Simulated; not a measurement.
# How the geometry moves the gap of MgF2 (Sellaite), part 2 of 2

Aim: gaps of MgF2 (Sellaite) at the database cell and after a full relaxation.

PBE, HSE06 and G0W0, plane waves, PAW. Known limits of the many-body steps: not at the basis limit.

So far. Step 2 (PBE bands at the given cell): The gap is direct, at Γ. The pressure of 5 GPa says that this functional would expand the cell; it is kept. Step 4 (PBE at the relaxed cell): The gap is direct, at Γ.

### Step 5. HSE06 at the relaxed cell

The screened hybrid is the usual rung above semilocal functionals: a quarter of exact exchange, cut off beyond a few ångström.

This step: DFT, HSE06, plane waves, PAW.

input.yaml

```yaml
crystal:
  lattice:
    - [4.6976714937, 0.0, 0.0]
    - [0.0, 4.6976714937, 0.0]
    - [0.0, 0.0, 3.0929766889]
  atoms:
    - { symbol: Mg, position: [0.0, 0.0, 0.0] }
    - { symbol: Mg, position: [0.5, 0.5, 0.5] }
    - { symbol: F, position: [0.3035622336, 0.3035622336, 0.0] }
    - { symbol: F, position: [0.1964377664, 0.8035622336, 0.5] }
    - { symbol: F, position: [0.6964377664, 0.6964377664, 0.0] }
    - { symbol: F, position: [0.8035622336, 0.1964377664, 0.5] }
kpoints:
  mp_grid: { grid: [4, 4, 6] }
  band_path:
    path:
      - [0.0, 0.0, 0.0]
      - [0.0, 0.5, 0.0]
      - [0.5, 0.5, 0.0]
      - [0.0, 0.0, 0.5]
      - [0.0, 0.5, 0.5]
      - [0.5, 0.5, 0.5]
    npoints: 1
hamiltonian:
  xc: hse06
scf:
  occupations: { method: fixed }
  n_extra_bands: 6
output:
  eigenvalues: true
```

Launch:

```
dft run input.yaml --threads 8 --pin off --max-ram 55296MiB --backend cuda --events-out ev --progress --plain --runs-dir out --devices 1 --max-vram 24GiB  # rebuilt from the run's record
```

Numbers of over 12 decimals in the logs are rounded to 6 here.

Output:

```text
[...]
GPUs: using 1 of 1 available (devices: 1).
[...]
davidson cushion auto → on  (no smearing: the cushion is to keep the highest requested band from converging to the state above it; pin scf.eigensolver.cushion to override)
[...]
GPU FFT provider: cuFFT
GPU libraries: cuBLAS 13.8.2, cuFFT 12.4.0, cuSOLVER 12.3.4
Crystal: 6 atoms, lattice volume = 68.256 Å³
Basis set: ecut = 420 eV, 1315 PW (Γ)
[...]
Fermi energy:    0.239391 eV
[...]
--- Band table (eV; the first three rows and the last of 24) ---
  k-point 0: bands = [... 20 lower, -0.4242, -0.0428, -0.0428, 0.2394, 9.3687, 14.6311, 14.6311, 16.1345, ... 2 higher]
  k-point 1: bands = [... 20 lower, -0.8826, -0.1350, -0.1350, 0.1099, 10.1573, 15.2441, 15.2441, 16.4430, ... 2 higher]
  k-point 2: bands = [... 20 lower, -1.2798, -0.3827, -0.3827, -0.2743, 12.0107, 16.0230, 16.5884, 16.5884, ... 2 higher]
  k-point 23: bands = [... 20 lower, -0.3611, -0.3611, -0.2186, -0.2186, 15.6517, 15.6517, 15.6730, 15.6730, ... 2 higher]
[key lines of the parts left out:]
Free energy (F): -7091.269551 eV
```

The job ended after 5.3 s (1 × NVIDIA H100 80GB HBM3 with 8 threads of AMD EPYC 7R13 (Zen 3), shared host; peak memory 1.4 GiB).

This step gave:

```yaml
gap: 9.129 eV
valence_top_at: Γ
conduction_bottom_at: Γ
least_direct_gap: 9.129 eV
```

The gap stands +2.29 eV against PBE.

### Step 6. G0W0 at the relaxed cell

G0W0 replaces the xc potential by the self-energy, built once from these orbitals. Only a window of levels is corrected, while the sums run over the empty bands that the input names.

This step: G0W0 on PBE, plane waves, PAW.

Edit input.yaml of step 5 so:

```diff
@@ -14,17 +14,11 @@
   mp_grid: { grid: [4, 4, 6] }
-  band_path:
-    path:
-      - [0.0, 0.0, 0.0]
-      - [0.0, 0.5, 0.0]
-      - [0.5, 0.5, 0.0]
-      - [0.0, 0.0, 0.5]
-      - [0.0, 0.5, 0.5]
-      - [0.5, 0.5, 0.5]
-    npoints: 1
 hamiltonian:
-  xc: hse06
+  xc: pbe
 scf:
   occupations: { method: fixed }
-  n_extra_bands: 6
-output:
-  eigenvalues: true
+gw:
+  n_empty_bands: 203
+  ecut_chi: 120
+  qp_bands: [v2, c2]
+  qp_kpoints: band_edges
+  screening: { model: contour_deformation }
```

Output:

```text
GPUs: using 1 of 1 available (devices: 1).
[...]
GPU FFT provider: cuFFT
GPU libraries: cuBLAS 13.8.2, cuFFT 12.4.0, cuSOLVER 12.3.4
Crystal: 6 atoms, lattice volume = 68.256 Å³
Basis set: ecut = 420 eV, 1315 PW (Γ)
Bands: 30, of which v1, the nominal top of the filled ones, is band 24 counted from 1 (23 counted from 0)
Symmetry: 16 space group operations
[...]
k-points: 24 of 96
[...]
1    26     14.5998    -6.0301    -3.4507   -11.1976  0.8832    16.3332    16.3167  root
[...]
23    23      1.5514   -31.8644     5.3624   -23.8437  0.8152    -1.1698    -1.1069  root
    23    24      1.5514   -31.8644     5.3624   -23.8437  0.8152    -1.1698    -1.1069  root
    23    25     14.8767    -7.1521    -3.7271   -12.9133  0.8840    16.9340    16.9108  root
    23    26     14.8767    -7.1521    -3.7271   -12.9133  0.8840    16.9340    16.9108  root
[key lines of the parts left out:]
SCF converged after 6 iterations
Free energy (F): -7091.110240 eV
Fermi energy:    2.014372 eV
```

The job ended after 7.1 s (1 × NVIDIA H100 80GB HBM3 with 8 threads; peak memory 1.4 GiB).

Numbers from this step:

| Item | Value |
| --- | --- |
| bands summed | 227 |
| RPA ε∞ on this mesh (eigenvalues) | 1.924, 1.924, 1.956 |
| plane waves in the screening matrix | 197 |
| G0W0 gap on the mesh | 10.89 eV |
| k of the valence top | 0, 0, 0 |
| k of the conduction bottom | 0, 0, 0 |
| starting gap on the mesh | 6.836 eV |
| least direct G0W0 gap on the computed points | 10.89 eV |

The gap on the mesh goes from 6.84 eV to 10.89 eV, a correction of +4.06 eV. Between the two edge states, bare exchange in place of the xc potential would open the gap by 12.60 eV, and correlation takes back 8.54 eV.

### Step 7. G0W0 at the given cell

input.yaml

```yaml
crystal:
  lattice:
    - [4.625, 0.0, 0.0]
    - [0.0, 4.625, 0.0]
    - [0.0, 0.0, 3.052]
  atoms:
    - { symbol: Mg, position: [0.0, 0.0, 0.0] }
    - { symbol: Mg, position: [0.5, 0.5, 0.5] }
    - { symbol: F, position: [0.303, 0.303, 0.0] }
    - { symbol: F, position: [0.197, 0.803, 0.5] }
    - { symbol: F, position: [0.697, 0.697, 0.0] }
    - { symbol: F, position: [0.803, 0.197, 0.5] }
kpoints:
  mp_grid: { grid: [4, 4, 6] }
hamiltonian:
  xc: pbe
scf:
  occupations: { method: fixed }
gw:
  n_empty_bands: 194
  ecut_chi: 120
  qp_bands: [v2, c2]
  qp_kpoints: band_edges
  screening: { model: contour_deformation }
```

Output:

```text
GPUs: using 1 of 1 available (devices: 1).
[...]
GPU FFT provider: cuFFT
GPU libraries: cuBLAS 13.8.2, cuFFT 12.4.0, cuSOLVER 12.3.4
Crystal: 6 atoms, lattice volume = 65.284 Å³
Basis set: ecut = 420 eV, 1259 PW (Γ)
Bands: 30, of which v1, the nominal top of the filled ones, is band 24 counted from 1 (23 counted from 0)
Symmetry: 16 space group operations
[...]
k-points: 24 of 96
[...]
1    26     15.3341    -6.1629    -3.4952   -11.4038  0.8850    17.0958    17.0798  root
[...]
23    23      1.9617   -31.9679     5.3424   -23.9432  0.8192    -0.7803    -0.7205  root
    23    24      1.9617   -31.9679     5.3424   -23.9432  0.8192    -0.7803    -0.7205  root
    23    25     15.7851    -7.2288    -3.7781   -13.0602  0.8860    17.8604    17.8384  root
    23    26     15.7851    -7.2288    -3.7781   -13.0602  0.8860    17.8604    17.8384  root
[key lines of the parts left out:]
SCF converged after 6 iterations
Free energy (F): -7091.070335 eV
Fermi energy:    2.439549 eV
```

Wall time 6.6 s (1 × NVIDIA H100 80GB HBM3 with 8 threads); peak memory 1.4 GiB; 19 s of CPU time.

This step gave:

- bands summed: 218
- RPA ε∞ on this mesh (eigenvalues): 1.932, 1.932, 1.964
- plane waves in the screening matrix: 189
- G0W0 gap on the mesh: 11.24 eV
- k of the valence top: 0, 0, 0
- k of the conduction bottom: 0, 0, 0
- starting gap on the mesh: 7.135 eV
- least direct G0W0 gap on the computed points: 11.24 eV

The gap on the mesh goes from 7.13 eV to 11.24 eV, a correction of +4.10 eV. Between the two edge states, bare exchange in place of the xc potential would open the gap by 12.67 eV, and correlation takes back 8.56 eV.

### Step 8. Together

G0W0 rows are gaps on the mesh, lowered by the amount that the mesh misses the start's edges, a rough step that assumes the same correction there.

| level | given cell (eV) | relaxed cell (eV) | change (eV) |
| --- | --- | --- | --- |
| PBE | 7.13 | 6.84 | −0.30 |
| HSE06 | - | 9.13 | - |
| G0W0@PBE | 11.24 | 10.89 | −0.34 |

### Step 9. Results

* volume change: +4.6 %
* PBE, given cell: 7.13 eV
* PBE, relaxed cell: 6.84 eV
* HSE06, relaxed cell: 9.13 eV
* G0W0@PBE, relaxed cell: 10.89 eV
* G0W0@PBE, given cell: 11.24 eV
* known limits: not at the basis limit

In words: Relaxation changes the volume by +4.6 % and the gap by −0.30 eV (PBE) and −0.34 eV (G0W0@PBE). Bands and cutoff are finite, so the gap is not at the basis limit. The miss can reach some tenths of an eV and take either sign; the mesh is an error of its own.

[Paths, hosts, dates, memory and timing lines, banners, echoed tables and standing remarks are left out of the program output.]

[Logs are printed without paths, hosts, clocks, repeated set-up lines and the standing remarks that a program may print on its own settings, such as how far it seeks lower states.]

[Runs of the session that timed out or met a known fault of the program may be left out.]

[Cells called generated may have been cut or substituted from an entry of the Crystallography Open Database or the Materials Project.]

[Hosts, paths, dates, database ids (printed as entryN), source tags and the programs' standing remarks are cut or masked in the printed files.]
